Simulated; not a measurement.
# LaNbO₄ (C2/c):H_i (+1), one setting at a time

How far must the settings be pushed before the highest mode of the displaced atoms of H_i (+1) in LaNbO₄ (C2/c) settles, and what does each step cost?

Plane-wave PAW DFT at the zone centre of each supercell. After a relaxation a few atoms at the defect (those nearest to its light atom or its centre) are displaced, the others held, and the harmonic modes are solved. Times come from shared hosts of several kinds and count the displaced-atom runs alone. These are calculated values, not measurements.

Starting site of the defect: 4-fold void. In the base set-up the atom that carries the highest mode (H) ends with O at 1.02, O at 1.59, Nb at 2.35, Nb at 2.39, O at 2.43 and O at 2.49 Å as nearest neighbours. The structures are local minima reached from one kind of start; other sites or distortions can lie lower, and none is compared here.

### 1. Size of the cell

Images of the defect overlap, and the zone centre samples the host's bands coarsely; both fade as cells grow, though unevenly, since the sampling depends on the cell's shape. All at LDA, 420 eV.

```csv
host atoms (repeat),highest modes (cm⁻¹),highest lies on,atoms displaced,wall time × threads,note
24 (6.7 Å),"3261, 1016, 737","H25, share 0.94",7,16 s × 4,"unlike the base (H has O 1.00, O 1.86, O 2.36, Nb 2.38, Nb 2.45, O 2.47, O 2.55 Å)"
48 (7.2 Å),"2752, 1192, 848","H49, share 0.94",7,67 s × 4,
96 (11.1 Å),"2618, 1197, 870","H97, share 0.94",7,5.4 min × 4,
```

Between 48 and 96 atoms the highest mode of the displaced atoms moves by 133 cm⁻¹; two cells can't show whether it has settled.

### 2. Plane-wave cutoff

The host’s cell is kept, and all else is run anew at each cutoff; differences of energies settle sooner than total energies. 48 host atoms, LDA.

| cutoff (eV) | highest modes (cm⁻¹) | highest lies on | atoms displaced | wall time × threads | note |
| --- | --- | --- | --- | --- | --- |
| 420 | 2752, 1192, 848 | H49, share 0.94 | 7 | 67 s × 4 |  |
| 520 | 2762, 1191, 847 | H49, share 0.94 | 7 | 3.8 min × 4 |  |
| 700 | 2761, 1191, 847 | H49, share 0.94 | 7 | 2.1 min × 4 |  |

Against the cutoff it is within about 10 cm⁻¹ of the last value from 420 eV on. The lowest cutoff compared, 420 eV, is off by 9 cm⁻¹.

### 3. Number of displaced atoms

A local mode needs only the atoms that take part in it. 48 host atoms, LDA.

```
asked for  highest modes (cm⁻¹)  highest lies on  atoms displaced  wall time × threads  note
        1       2667, 1162, 820  H49, share 1.00                1             16 s × 4      
        2       2750, 1185, 839  H49, share 0.94                2             30 s × 4      
        4       2751, 1191, 846  H49, share 0.94                4             57 s × 4      
        7       2752, 1192, 848  H49, share 0.94                7             67 s × 4      
        8       2752, 1192, 849  H49, share 0.94                8          1.8 min × 4      
       14       2752, 1192, 850  H49, share 0.94               14          3.2 min × 4
```

Against the number of displaced atoms the highest mode is within about 10 cm⁻¹ of the last value from 2 atoms on. The lower modes can settle later.

### 4. Outcome

| Quantity | Value |
| --- | --- |
| spread over the cutoffs, unmarked rows | 10 cm⁻¹ |

What this shows: Among the unmarked rows shown, the highest mode of the displaced atoms spans, largest first: the cell (size and shape) (133 cm⁻¹), the number of displaced atoms (85 cm⁻¹) and the cutoff (10 cm⁻¹). Each range rests on a few rows, one of which can set it, so near ranges are not ranked by this. With the marked rows counted, the ranges are: size of the cell 643 cm⁻¹; the order can then change. Harmonic modes with the far atoms held. The modes aren't set against the host's spectrum here; a mode inside it is discrete only because the far atoms are held. Rows marked as unlike the base differ from it in neighbours, bond lengths or modes: another site, or the same one much changed. They are left out of the comparisons, so the ranges can understate what a setting does, and which structure lies lower wasn't compared. 3 more set-ups of this series ran and are not shown (cell of 144 atoms, cutoff 280, cutoff 340): failed, did not pass the tests of state used here, repeated a row, stood alone in its kind, or finished and is held back. With them the ranges can be wider and the order can change.

Wall times in the study that this comes from, which may hold more runs than are used here, on shared hosts:

| run | level | formula | atoms | charge | k-mesh | cutoff | hardware | runs | wall time |
| --- | --- | --- | --- | --- | --- | --- | --- | --- | --- |
| SCF | LDA | LaNbO4; La8Nb8HO32 | 12 to 49 | 0 to +1 | 1×1×1 to 6×6×7 | 520 eV | 4 threads of Arm Neoverse V1 | 4 | 4.7 to 85 s each |
| relaxation of atoms | LDA | LaNbO4; La8Nb8HO32 | 24 to 49 | 0 to +1 | 1×1×1 to 1×1×2 | 520 eV | 4 threads of Arm Neoverse V1 | 4 | 22 to 99 s each |
| write-host-input (post-processing) | LDA | LaNbO4 | 12 | 0 | – | – | 4 threads of Arm Neoverse V1 | 2 | 0.76 to 0.85 s each |
| SCF and bands | LDA | LaNbO4 | 12 | 0 | 6×6×7 | 520 eV | 4 threads of Arm Neoverse V1 | 2 | 53 to 57 s each |
| SCF | LDA, spin-polarised | La8Nb8HO32 | 49 | 0 | 2×2×2 | 520 eV | 4 threads of Arm Neoverse V1 | 1 | 4.4 min |
| place-levels (post-processing) | LDA | La8Nb8HO32 | 49 | 0 | – | – | 4 threads of Arm Neoverse V1 | 2 | 0.09 to 0.2 s each |
| phonons of some atoms, from a saved state | LDA | La8Nb8HO32 | 49 | +1 | 1×1×1 | 520 eV | 4 threads of Arm Neoverse V1 | 1 | 3.8 min |
| cell relaxation | LDA | LaNbO4 | 12 | 0 | 6×6×7 | 420 eV | 4 threads of AMD EPYC 9R14 (Zen 4) | 1 | 84 s |
| DFPT phonons | PBEsol | LaNbO4 | 12 | 0 | 5×5×6 | 420 eV | 4 threads of AMD EPYC 9R14 (Zen 4) | 1 | 6.2 min |
| SCF | LDA | LaNbO4; La8Nb8HO32 | 12 to 49 | 0 to +1 | 1×1×1 to 6×6×7 | 420 eV | 4 threads of AMD EPYC 9R14 (Zen 4) | 4 | 2.3 to 30 s each |
| relaxation of atoms | LDA | LaNbO4; La8Nb8HO32 | 24 to 49 | 0 to +1 | 1×1×1 to 1×1×2 | 420 eV | 4 threads of AMD EPYC 9R14 (Zen 4) | 4 | 9.8 to 42 s each |
| write-host-input (post-processing) | LDA | LaNbO4 | 12 | 0 | – | – | 4 threads of AMD EPYC 9R14 (Zen 4) | 2 | 0.56 to 0.59 s each |
| SCF and bands | LDA | LaNbO4 | 12 | 0 | 6×6×7 | 420 eV | 4 threads of AMD EPYC 9R14 (Zen 4) | 2 | 20 s each |
| SCF | LDA, spin-polarised | La8Nb8HO32 | 49 | 0 | 2×2×2 | 420 eV | 4 threads of AMD EPYC 9R14 (Zen 4) | 1 | 85 s |
| place-levels (post-processing) | LDA | La8Nb8HO32 | 49 | 0 | – | – | 4 threads of AMD EPYC 9R14 (Zen 4) | 2 | 0.08 to 0.16 s each |
| phonons of some atoms, from a saved state | LDA | La8Nb8HO32 | 49 | +1 | 1×1×1 | 420 eV | 4 threads of AMD EPYC 9R14 (Zen 4) | 5 | 16 s to 3.2 min each |
| SCF | LDA | LaNbO4; La16Nb16HO64 | 12 to 97 | 0 to +1 | 1×1×1 to 6×6×7 | 420 eV | 4 threads of Intel Xeon Platinum 8488C (Sapphire Rapids) | 4 | 5.5 to 16 s each |
| relaxation of atoms | LDA | LaNbO4; La16Nb16HO64 | 48 to 97 | 0 to +1 | 1×1×1 to 1×1×2 | 420 eV | 4 threads of Intel Xeon Platinum 8488C (Sapphire Rapids) | 4 | 12 s to 1.8 min each |
| write-host-input (post-processing) | LDA | LaNbO4 | 12 | 0 | – | – | 4 threads of Intel Xeon Platinum 8488C (Sapphire Rapids) | 2 | 0.53 to 0.57 s each |
| SCF | LDA, spin-polarised | La16Nb16HO64 | 97 | 0 | 1×1×1 | 420 eV | 4 threads of Intel Xeon Platinum 8488C (Sapphire Rapids) | 1 | 32 s |
| SCF and bands | LDA | LaNbO4 | 12 | 0 | 6×6×7 | 420 eV | 4 threads of Intel Xeon Platinum 8488C (Sapphire Rapids) | 1 | 29 s |
| place-levels (post-processing) | LDA | La16Nb16HO64 | 97 | 0 | – | – | 4 threads of Intel Xeon Platinum 8488C (Sapphire Rapids) | 1 | 0.17 s |
| phonons of some atoms, from a saved state | LDA | La16Nb16HO64 | 97 | +1 | 1×1×1 | 420 eV | 4 threads of Intel Xeon Platinum 8488C (Sapphire Rapids) | 1 | 5.4 min |
| SCF | LDA | LaNbO4; La4Nb4HO16 | 12 to 25 | 0 to +1 | 1×1×1 to 6×6×7 | 420 eV | 4 threads of AMD EPYC 9R45 (Zen 5) | 3 | 0.45 to 2.8 s each |
| relaxation of atoms | LDA | LaNbO4; La4Nb4HO16 | 24 to 25 | 0 to +1 | 1×1×1 | 420 eV | 4 threads of AMD EPYC 9R45 (Zen 5) | 3 | 2.5 to 10 s each |
| write-host-input (post-processing) | LDA | LaNbO4 | 12 | 0 | – | – | 4 threads of AMD EPYC 9R45 (Zen 5) | 2 | 0.35 to 0.38 s each |
| relaxation of atoms and bands | LDA | LaNbO4 | 12 | 0 | 1×1×2 | 420 eV | 4 threads of AMD EPYC 9R45 (Zen 5) | 1 | 8.3 s |
| SCF | LDA, spin-polarised | La4Nb4HO16 | 25 | 0 | 2×2×2 | 420 eV | 4 threads of AMD EPYC 9R45 (Zen 5) | 1 | 7.5 s |
| SCF and bands | LDA | LaNbO4 | 12 | 0 | 2×2×4 | 420 eV | 4 threads of AMD EPYC 9R45 (Zen 5) | 1 | 6.5 s |
| place-levels (post-processing) | LDA | La4Nb4HO16 | 25 | 0 | – | – | 4 threads of AMD EPYC 9R45 (Zen 5) | 2 | 0.03 to 0.09 s each |
| phonons of some atoms, from a saved state | LDA | La4Nb4HO16 | 25 | +1 | 1×1×1 | 420 eV | 4 threads of AMD EPYC 9R45 (Zen 5) | 1 | 16 s |
| SCF | LDA | LaNbO4; La8Nb8HO32 | 12 to 49 | 0 to +1 | 1×1×1 to 6×6×7 | 420 eV to 700 eV | 4 threads of Intel Xeon 6975P-C (Granite Rapids) | 6 | 2.8 to 39 s each |
| relaxation of atoms | LDA | LaNbO4; La8Nb8HO32 | 24 to 49 | 0 to +1 | 1×1×1 to 1×1×2 | 420 eV to 700 eV | 4 threads of Intel Xeon 6975P-C (Granite Rapids) | 6 | 6.7 to 54 s each |
| write-host-input (post-processing) | LDA | LaNbO4 | 12 | 0 | – | – | 4 threads of Intel Xeon 6975P-C (Granite Rapids) | 4 | 0.46 to 0.51 s each |
| SCF and bands | LDA | LaNbO4 | 12 | 0 | 6×6×7 | 420 eV to 700 eV | 4 threads of Intel Xeon 6975P-C (Granite Rapids) | 4 | 16 to 32 s each |
| SCF | LDA, spin-polarised | La8Nb8HO32 | 49 | 0 | 2×2×2 | 420 eV to 700 eV | 4 threads of Intel Xeon 6975P-C (Granite Rapids) | 2 | 61 s to 1.9 min each |
| place-levels (post-processing) | LDA | La8Nb8HO32 | 49 | 0 | – | – | 4 threads of Intel Xeon 6975P-C (Granite Rapids) | 4 | 0.05 to 0.12 s each |
| phonons of some atoms, from a saved state | LDA | La8Nb8HO32 | 49 | +1 | 1×1×1 | 420 eV to 700 eV | 4 threads of Intel Xeon 6975P-C (Granite Rapids) | 2 | 67 s to 2.1 min each |

Each time is that of one step. Some steps read the files of earlier runs, which need not all be listed here.

[Logs are printed without paths, hosts, clocks, repeated set-up lines and the standing remarks that a program may print on its own settings, such as how far it seeks lower states.]

[Hosts, paths, dates, database ids (printed as entryN), source tags and the programs' standing remarks are cut or masked in the printed files.]
